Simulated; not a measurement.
# SnSe (Pnma): band gap by G0W0 on HSE06, part 2 of 2

Wanted: the gap of SnSe (Pnma) with a many-body correction, and the time that it takes.

HSE06, then G0W0 on it, plane waves, PAW. Known limits of the many-body steps: finite bands, screening cutoff and k mesh; no spin-orbit coupling in G0W0.

So far. Step 2 (HSE06 levels on the mesh and at listed points): Over mesh and listed points the gap is 0.862 eV, from k = (0.000, 0.000, 0.350) to k = (0.000, 0.333, 0.000). The least direct gap found is 1.044 eV, at k = (0.000, 0.333, 0.000). On the 2×4×4 mesh alone the same run gives 1.194 eV, so that mesh misses an edge of HSE06: 1.194 − 0.862 = +0.332 eV.

In doubt: masses and optical values from hybrid runs of this build are listed as unsure (step 3), which bears on the screening that GW takes from such a start.

### Step 3. The quasiparticle correction

G0W0 replaces the xc potential by a self-energy built once from the orbitals of the start. Levels are corrected in the window of bands that the input names, at points of the mesh.

This step: G0W0 on HSE06, plane waves, PAW.

input.yaml reads:

```yaml
crystal:
  lattice:
    - [11.5022, 0.0, 0.0]
    - [0.0, 4.154, 0.0]
    - [0.0, 0.0, 4.4445]
  atoms:
    - { symbol: Sn, position: [0.6180906623, 0.75, 0.397535038] }
    - { symbol: Sn, position: [0.8819093377, 0.25, 0.897535038] }
    - { symbol: Sn, position: [0.3819093377, 0.25, 0.602464962] }
    - { symbol: Sn, position: [0.1180906623, 0.75, 0.102464962] }
    - { symbol: Se, position: [0.1433532693, 0.25, 0.5232051378] }
    - { symbol: Se, position: [0.6433532693, 0.25, 0.9767948622] }
    - { symbol: Se, position: [0.3566467307, 0.75, 0.0232051378] }
    - { symbol: Se, position: [0.8566467307, 0.75, 0.4767948622] }
kpoints:
  mp_grid: { grid: [2, 4, 4] }
hamiltonian:
  xc: hse06
scf:
  occupations: { method: fixed }
gw:
  n_empty_bands: 453
  ecut_chi: 96
  qp_bands: [v2, c2]
  qp_kpoints: band_edges
  screening: { model: contour_deformation }
```

Run with:

```console
$ dft run input.yaml --threads 3 --pin off --max-ram 92160MiB --backend cuda --events-out ev --progress --plain --runs-dir out --devices 1 --max-vram 13GiB
```

Numbers of over 12 decimals in the logs are rounded to 6 here.

The log of the run:

```text
GPUs: using 1 of 1 available (devices: 1).
[...]
GPU FFT provider: cuFFT
GPU libraries: cuBLAS 13.8.2, cuFFT 12.4.0, cuSOLVER 12.3.4
Crystal: 8 atoms, lattice volume = 212.359 Å³
Basis set: ecut = 420 eV, 4145 PW (Γ)
Bands: 72, of which v1, the nominal top of the filled ones, is band 60 counted from 1 (59 counted from 0)
Symmetry: 8 space group operations
[...]
k-points: 18 of 32
[...]
GPU buffer pool allocated for 72000 grid points (all kernels)
[...]
SCF iter   1: F=—  HF=-45976.621413 eV  |F-HF|=—  |Δ(HF+E_count)|=         —  Δρ=1.40e-3  dr2=4.45e-3  ethr=1.77e-3  ⟨swp⟩=6.8  Hψ=5208  notcnv=0
[...]
SCF iter   4: F=-45976.623965 eV  HF=-45976.623965 eV  |F-HF|=1.95e-7  |Δ(HF+E_count)|=   1.71e-4  Δρ=1.41e-4  dr2=5.04e-5  ethr=1.79e-7  ⟨swp⟩=3.2  Hψ=3379  notcnv=0
SCF 1 stopped early in 4 iterations: F = -45976.623965 eV  dr2 = 5.04e-5
[...]
GPU FFT provider: cuFFT
GPU libraries: cuBLAS 13.8.2, cuFFT 12.4.0, cuSOLVER 12.3.4
[...]
GPU buffer pool allocated for 72000 grid points (all kernels)
[...]
Frozen-core exchange: fock
SCF iter   1: F=—  HF=-45998.874225 eV  |F-HF|=—  |Δ(HF+E_count)|=         —  Δρ=5.10e-3  dr2=5.55e-2  ethr=4.20e-7  ⟨swp⟩=8.9  Hψ=7166  notcnv=0
[...]
SCF iter   7: F=-45998.867730 eV  HF=-45998.867730 eV  |F-HF|=2.11e-7  |Δ(HF+E_count)|=   1.26e-5  Δρ=2.62e-5  dr2=3.93e-6  ethr=6.94e-10  ⟨swp⟩=4.0  Hψ=7513  notcnv=0
SCF 2 stopped early in 7 iterations: F = -45998.867730 eV  dr2 = 3.93e-6
[...]
hybrid outer 1: dexx = +3.101e-2 eV, tail = 3.23e-4 eV
GPU FFT provider: cuFFT
GPU libraries: cuBLAS 13.8.2, cuFFT 12.4.0, cuSOLVER 12.3.4
GPU buffer pool allocated for 72000 grid points (all kernels)
[...]
Frozen-core exchange: fock
SCF iter   1: F=—  HF=-45998.867718 eV  |F-HF|=—  |Δ(HF+E_count)|=         —  Δρ=4.90e-5  dr2=5.76e-6  ethr=1.35e-6  ⟨swp⟩=3.7  Hψ=2988  notcnv=0
[...]
SCF iter   5: F=-45998.867725 eV  HF=-45998.867725 eV  |F-HF|=3.78e-9  |Δ(HF+E_count)|=   7.94e-8  Δρ=1.35e-6  dr2=8.94e-9  ethr=1.89e-12 (applied; sched 1.36e-12)  ⟨swp⟩=3.9  Hψ=7037  notcnv=0
SCF 3 converged in 5 iterations: F = -45998.867725 eV  dr2 = 8.94e-9
[...]
NSCF: frozen V_eff on 18 k-points
Exchange-term sweep: 0 of 18 (spin, k) points
Exchange-term sweep: 1 of 18 (spin, k) points
Exchange-term sweep: 2 of 18 (spin, k) points
Exchange-term sweep: 3 of 18 (spin, k) points
Exchange-term sweep: 4 of 18 (spin, k) points
Exchange-term sweep: 5 of 18 (spin, k) points
Exchange-term sweep: 6 of 18 (spin, k) points
Exchange-term sweep: 7 of 18 (spin, k) points
Exchange-term sweep: 8 of 18 (spin, k) points
Exchange-term sweep: 9 of 18 (spin, k) points
Exchange-term sweep: 10 of 18 (spin, k) points
Exchange-term sweep: 11 of 18 (spin, k) points
Exchange-term sweep: 12 of 18 (spin, k) points
Exchange-term sweep: 13 of 18 (spin, k) points
Exchange-term sweep: 14 of 18 (spin, k) points
Exchange-term sweep: 15 of 18 (spin, k) points
Exchange-term sweep: 16 of 18 (spin, k) points
Exchange-term sweep: 17 of 18 (spin, k) points
Exchange-term sweep: 18 of 18 (spin, k) points
G₀W₀ screening: q 1/18
[... further progress lines ...]
[...]
Free energy (F): -45998.867724 eV
Frozen-core exchange: fock
[...]
Internal energy: -45998.867724 eV  (E = F + TS)
E sigma→0 (E₀):  -45998.867724 eV
Fermi energy:    8.675014 eV
[...]
--- Band table (eV; the first three rows and the last of 18) ---
  k-point 0: bands = [... 56 lower, 6.9834, 7.4409, 7.9259, 8.1698, 9.8690, 12.3223, 12.4159, 12.4579, ... 1 higher]
  k-point 1: bands = [... 56 lower, 7.4528, 7.6211, 8.1315, 8.5247, 10.2293, 10.6542, 11.5198, 11.5883, ... 1 higher]
  k-point 2: bands = [... 56 lower, 8.0448, 8.0448, 8.6698, 8.6698, 10.5086, 10.5086, 10.8867, 10.8867, ... 1 higher]
  k-point 17: bands = [... 56 lower, 7.0085, 7.0085, 7.0085, 7.0085, 11.7850, 11.7850, 11.7850, 11.7850, ... 1 higher]
  guard bands above this table: 7 of the run's 72 bands. The solve was not asked for them (output.publish_guard_bands: true or output.eigenvalues: true publishes all)
--- G₀W₀: contour deformation, 7 samples at zero and on the imaginary axis and 1 off it, 32 q-points, 453 empty bands' worth ---
  eigenvalues of the whole cell's RPA ε∞ on this k-mesh (on a slab, of 1 + 4πα/V) = 12.1887, 13.3439, 16.7045; static W/v taken at q = 0 is 0.073123
  bands read: the sum over 513 bands ends inside a degenerate multiplet in 14 slots, whose members it reads at an even weight; the widest, k=15: bands 513 to 516 (counted from 1) at 1/4 each
  gw.qp_kpoints: band_edges: 9 of 18 stored k-points solved, in 1 pass; an edge of the gap read off the rows below is read off those points alone
    valence top: of the k-points left out ik 13 came nearest to being solved in a further pass, in band 59 (counted from 1, as in the quasiparticle table): it holds the edge there only if its correction is more favourable than any solved in that band by at least 0.436 eV; those differ by 0.072 eV
    conduction bottom: of the k-points left out ik 7 came nearest to being solved in a further pass, in band 62 (counted from 1, as in the quasiparticle table): it holds the edge there only if its correction is more favourable than any solved in that band by at least 0.687 eV; those differ by 0.046 eV
    ik  band        ε_KS         Σx   Σc(E_QP)       V_xc       Z   E_QP_lin       E_QP  E_QP is
     0    59      7.9259   -16.2182     1.4126   -14.7813  0.7649     7.9017     7.9017  root
     0    60      8.1698   -16.3570     1.2905   -15.0404  0.7682     8.1437     8.1437  root
     0    61      9.8690    -8.2331    -3.2629   -11.4412  0.7943     9.8143     9.8142  root
     0    62     12.3223    -8.2797    -3.9926   -12.2009  0.7717    12.2509    12.2508  root
     1    59      8.1315   -16.1992     1.1836   -14.9880  0.7701     8.1038     8.1039  root
     1    60      8.5247   -15.9017     0.7333   -15.1078  0.7771     8.4641     8.4642  root
     1    61     10.2293    -8.3471    -3.3975   -11.6953  0.7923    10.1800    10.1800  root
     1    62     10.6542    -8.7992    -3.3177   -12.0918  0.7918    10.6291    10.6291  root
     2    59      8.6698   -15.1509     0.4078   -14.6533  0.7820     8.5799     8.5800  root
     2    60      8.6698   -15.1509     0.4078   -14.6533  0.7820     8.5799     8.5800  root
     2    61     10.5086    -8.9816    -3.2552   -12.1999  0.7921    10.4717    10.4717  root
     2    62     10.5086    -8.9816    -3.2552   -12.1999  0.7921    10.4717    10.4717  root
     3    59      7.9322   -16.4522     1.4194   -15.0150  0.7660     7.9144     7.9144  root
     3    60      8.5201   -15.8831     0.5911   -15.2115  0.7800     8.4395     8.4396  root
     3    61     10.2172    -8.5460    -3.2175   -11.7278  0.7920    10.1816    10.1816  root
     3    62     10.3563    -8.2061    -3.4525   -11.6010  0.7925    10.2987    10.2987  root
     4    59      7.8789   -15.4593     1.1317   -14.2604  0.7700     7.8116     7.8117  root
     4    60      8.1212   -15.8126     1.0515   -14.7005  0.7724     8.0606     8.0606  root
     4    61     10.1434    -8.9774    -3.3361   -12.2922  0.7935    10.1221    10.1221  root
     4    62     10.8136    -8.3187    -3.4718   -11.7459  0.7883    10.7690    10.7690  root
     6    59      7.9528   -15.6413     1.0138   -14.5482  0.7738     7.8735     7.8736  root
     6    60      7.9528   -15.6413     1.0138   -14.5482  0.7738     7.8735     7.8736  root
     6    61     10.1925    -8.0868    -3.3113   -11.3425  0.7933    10.1369    10.1368  root
     6    62     10.1925    -8.0868    -3.3113   -11.3425  0.7933    10.1369    10.1368  root
    11    59      8.6750   -15.5710     0.4361   -15.0473  0.7819     8.5873     8.5874  root
    11    60      8.6750   -15.5710     0.4361   -15.0473  0.7819     8.5873     8.5874  root
    11    61     10.4462    -8.7545    -3.2300   -11.9496  0.7911    10.4113    10.4113  root
    11    62     10.4462    -8.7545    -3.2300   -11.9496  0.7911    10.4113    10.4113  root
    12    59      8.2627   -16.0383     0.9837   -15.0006  0.7733     8.2086     8.2086  root
    12    60      8.2627   -16.0383     0.9837   -15.0006  0.7733     8.2086     8.2086  root
    12    61     10.8621    -8.7345    -3.3731   -12.0672  0.7862    10.8218    10.8218  root
    12    62     10.8621    -8.7345    -3.3731   -12.0672  0.7862    10.8218    10.8218  root
    15    59      7.7288   -14.9884     0.9340   -13.9687  0.7733     7.6430     7.6432  root
    15    60      7.7288   -14.9884     0.9340   -13.9687  0.7733     7.6430     7.6432  root
    15    61     10.6632    -9.2758    -3.3256   -12.5757  0.7882    10.6376    10.6375  root
    15    62     10.6632    -9.2758    -3.3256   -12.5757  0.7882    10.6376    10.6375  root
```

It took 2 min on 1 × NVIDIA H100 80GB HBM3 (shared by 6 runs) with 3 threads of AMD EPYC 7R13 (Zen 3), shared host; peak memory 3.1 GiB.

This step gave:

- bands summed: 513
- RPA ε∞ on this mesh (eigenvalues): 12.19, 13.34, 16.70
- plane waves in the screening matrix: 459
- q-points in the mesh: 32
- G0W0 gap over the corrected points: 1.227 eV
- k of the valence top: -0.5, 0, -0.5
- k of the conduction bottom: 0, 0, 0
- starting gap on the mesh: 1.194 eV
- Z at the valence top: 0.7819
- Z at the conduction bottom: 0.7943
- least direct G0W0 gap over the corrected points: 1.671 eV

Over 9 of 18 irreducible mesh points the G0W0 gap is 1.227 eV, from k = (-0.500, 0.000, -0.500) to k = Γ. The HSE06 gap of this run on the mesh is 1.194 eV. The two states that bound the G0W0 gap lie that far apart at the start, so the correction of the gap is 1.227 − 1.194 = +0.033 eV.

Labels follow the order of the start: v1 is the top filled band, c1 the lowest empty one; levels that stay degenerate share a row, the window can cut a multiplet, doubted levels are not marked in this list, bands outside the window were not corrected, and the list may be a part of the corrected levels. Levels before and after the correction, in eV, zero at the valence-band top of each column:

```tsv
	conduction bottom	valence top
HSE06	1.19	0.00
G0W0	1.23	0.00
```

```tsv
	level	occupation	energy (eV)
HSE06	Γ v2	2	-0.749
HSE06	Γ v1	2	-0.505
HSE06	Γ c1	0	1.194
HSE06	Γ c2	0	3.647
HSE06	(-0.5 0 -0.5) v2-v1	2	0.000
HSE06	(-0.5 0 -0.5) c1-c2	0	1.771
G0W0	Γ v2	2	-0.686
G0W0	Γ v1	2	-0.444
G0W0	Γ c1	0	1.227
G0W0	Γ c2	0	3.663
G0W0	(-0.5 0 -0.5) v2-v1	2	0.000
G0W0	(-0.5 0 -0.5) c1-c2	0	1.824
```

The parts of the quasiparticle energy for the two states that bound the G0W0 gap, in eV on the run's own scale (QP = start + Σx + Σc − Vxc, with Σc at the quasiparticle energy):

```tsv
edge	k	band	start	Σx	Σc	Vxc	Z	QP
valence top	(-0.500, 0.000, -0.500)	59	8.675	−15.571	0.436	−15.047	0.782	8.587
conduction bottom	Γ	61	9.869	−8.233	−3.263	−11.441	0.794	9.814
```

For a hybrid start, Vxc holds its share of exact exchange.

### Step 4. Side by side

Each gap is the least one over the points named; times are wall times on shared hosts, not benchmarks. A G0W0 time includes the run's own self-consistent start. Runs with listed points see these and the mesh alone, so an edge that moves elsewhere is missed.

```tsv
level	mesh	files, cutoff	bands summed, screening	points	gap (eV)	valence top	conduction bottom	least direct gap (eV)	time
HSE06	2×4×4	soft_2 PAW, 420 eV	-	mesh and listed points	0.862	(0.000, 0.000, 0.350)	(0.000, 0.333, 0.000)	1.044	45 s
G0W0@HSE06	2×4×4	soft_2 PAW, 420 eV	513, 96 eV	9 of 18 irreducible mesh points	1.227	(-0.500, 0.000, -0.500)	Γ	1.671	2 min
```

Computed less measured, in eV, for the reports listed at the start; nothing is added to the computed values:

```tsv
row	computed (eV)	1.07 eV (2024)	0.8 eV (2018)	0.923 eV (quoted 2016)	0.86 eV (quoted 2017)	0.89 eV (2024)
HSE06, gap	0.862	−0.208	+0.062	−0.061	+0.002	−0.028
G0W0@HSE06, gap	1.227	+0.157	+0.427	+0.304	+0.367	+0.337
G0W0@HSE06, least direct gap	1.671	+0.601	+0.871	+0.748	+0.811	+0.781
```

### Step 5. Summary of results

```yaml
hse06_gap_over_mesh_and_listed_points: 0.862 eV, from k = (0.000, 0.000, 0.350) to k = (0.000, 0.333, 0.000)
g0w0_hse06_gap_over_9_of_18_irreducible_mesh_points: 1.227 eV, from k = (-0.500, 0.000, -0.500) to k = Γ
gw_settings: 2×4×4 mesh, 453 empty bands, screening to 96 eV
known_limits: finite bands, screening cutoff and k mesh; no spin-orbit coupling in G0W0
```

**Reading.** Over 9 of 18 irreducible mesh points the G0W0 gap is 1.227 eV, from k = (-0.500, 0.000, -0.500) to k = Γ. The HSE06 gap of this run on the mesh is 1.194 eV. The two states that bound the G0W0 gap lie that far apart at the start, so the correction of the gap is 1.227 − 1.194 = +0.033 eV. The valence state moves by 8.587 − 8.675 = −0.088 eV and the conduction state by 9.814 − 9.869 = −0.055 eV, on the run's own scale; how far single levels stand from their limit in bands is not shown. Over mesh and listed points, HSE06 puts the valence top at k = (0.000, 0.000, 0.350) and conduction bottom at k = (0.000, 0.333, 0.000), where no G0W0 correction was computed. The G0W0 gap over the whole zone is therefore not known from this run; at its settings it can only be equal to or under the 1.227 eV found, and no correction is carried over from another point. For the start itself the gap is 0.862 eV over mesh and listed points and 1.194 eV on the mesh of the G0W0 run. No second run with other bands and screening cutoff is shown, so the distance to the basis limit is not known. On another start, G0W0@PBE runs of this series (2×4×4 mesh, soft_2 PAW; not shown as steps) give 0.944 eV with 220 bands and 48 eV, 1.072 eV with 513 bands and 96 eV and 1.152 eV with 1035 bands and 160 eV. G0W0 on other starts in this series, not shown as steps and not all at these settings: 1.072 eV on PBE (2×4×4, soft_2 PAW, 513 bands, 96 eV) and 1.079 eV on LDA (2×4×4, soft_2 PAW, 513 bands, 96 eV). Two runs of this series at another level, not shown as steps, test spin-orbit coupling. PBE+SOC against PBE: 0.426 − 0.453 = −0.027 eV, with the same mesh, set of files (read in its fully relativistic form for the spin-orbit run) and cutoff, and both edges at the same k points. The spin-orbit run sees mesh and listed points alone, so its gap is an upper bound: the coupling can move an edge off these points, and the change over the zone, its sign included where it is small, is not known. What spin-orbit coupling does to the G0W0 levels was not computed, so no sum with the G0W0 gap is formed. Against experiment, G0W0@HSE06 at 1.227 eV lies +0.157 eV from 1.07 eV (2024), +0.427 eV from 0.8 eV (2018), +0.304 eV from 0.923 eV (quoted 2016), +0.367 eV from 0.86 eV (quoted 2017) and +0.337 eV from 0.89 eV (2024). The reports themselves run from 0.8 eV to 1.07 eV. The differences hold parts that these runs do not separate: finite bands, cutoffs and mesh, points of the zone that were not corrected, the start of G0W0, spin-orbit coupling missing from it, static nuclei, no electron-hole attraction, and what each experiment reads as the gap. How much each gives is not known from the steps shown. The G0W0 runs are scalar-relativistic. No pair of G0W0 runs that differ in the mesh alone is shown (2×4×4 is a supercell whose nearest images lie 17 Å apart), so the error from the mesh is not known here. G0W0 is shown with one set of atomic data (soft_2 PAW), so the error from the files is not known here.

[Paths, hosts, dates, memory and timing lines, banners, echoed tables and standing remarks are left out of the program output.]

[Logs are printed without paths, hosts, clocks, repeated set-up lines and the standing remarks that a program may print on its own settings, such as how far it seeks lower states.]

[Runs of the session that timed out or met a known fault of the program may be left out.]

[Cells called generated may have been cut or substituted from an entry of the Crystallography Open Database or the Materials Project.]

[Hosts, paths, dates, database ids (printed as entryN), source tags and the programs' standing remarks are cut or masked in the printed files.]

[Where an RPA ε∞ is given, it is that of the G0W0 mesh and is not shown converged in it. Names of k-points follow the symmetry that the program found, which can be lower than the space group named. Band edges on a path are those of the sampled points; other points can move an edge, and change direct to indirect where valleys lie close.]

[Hybrid gaps are those of their k-mesh and are not shown converged in it.]
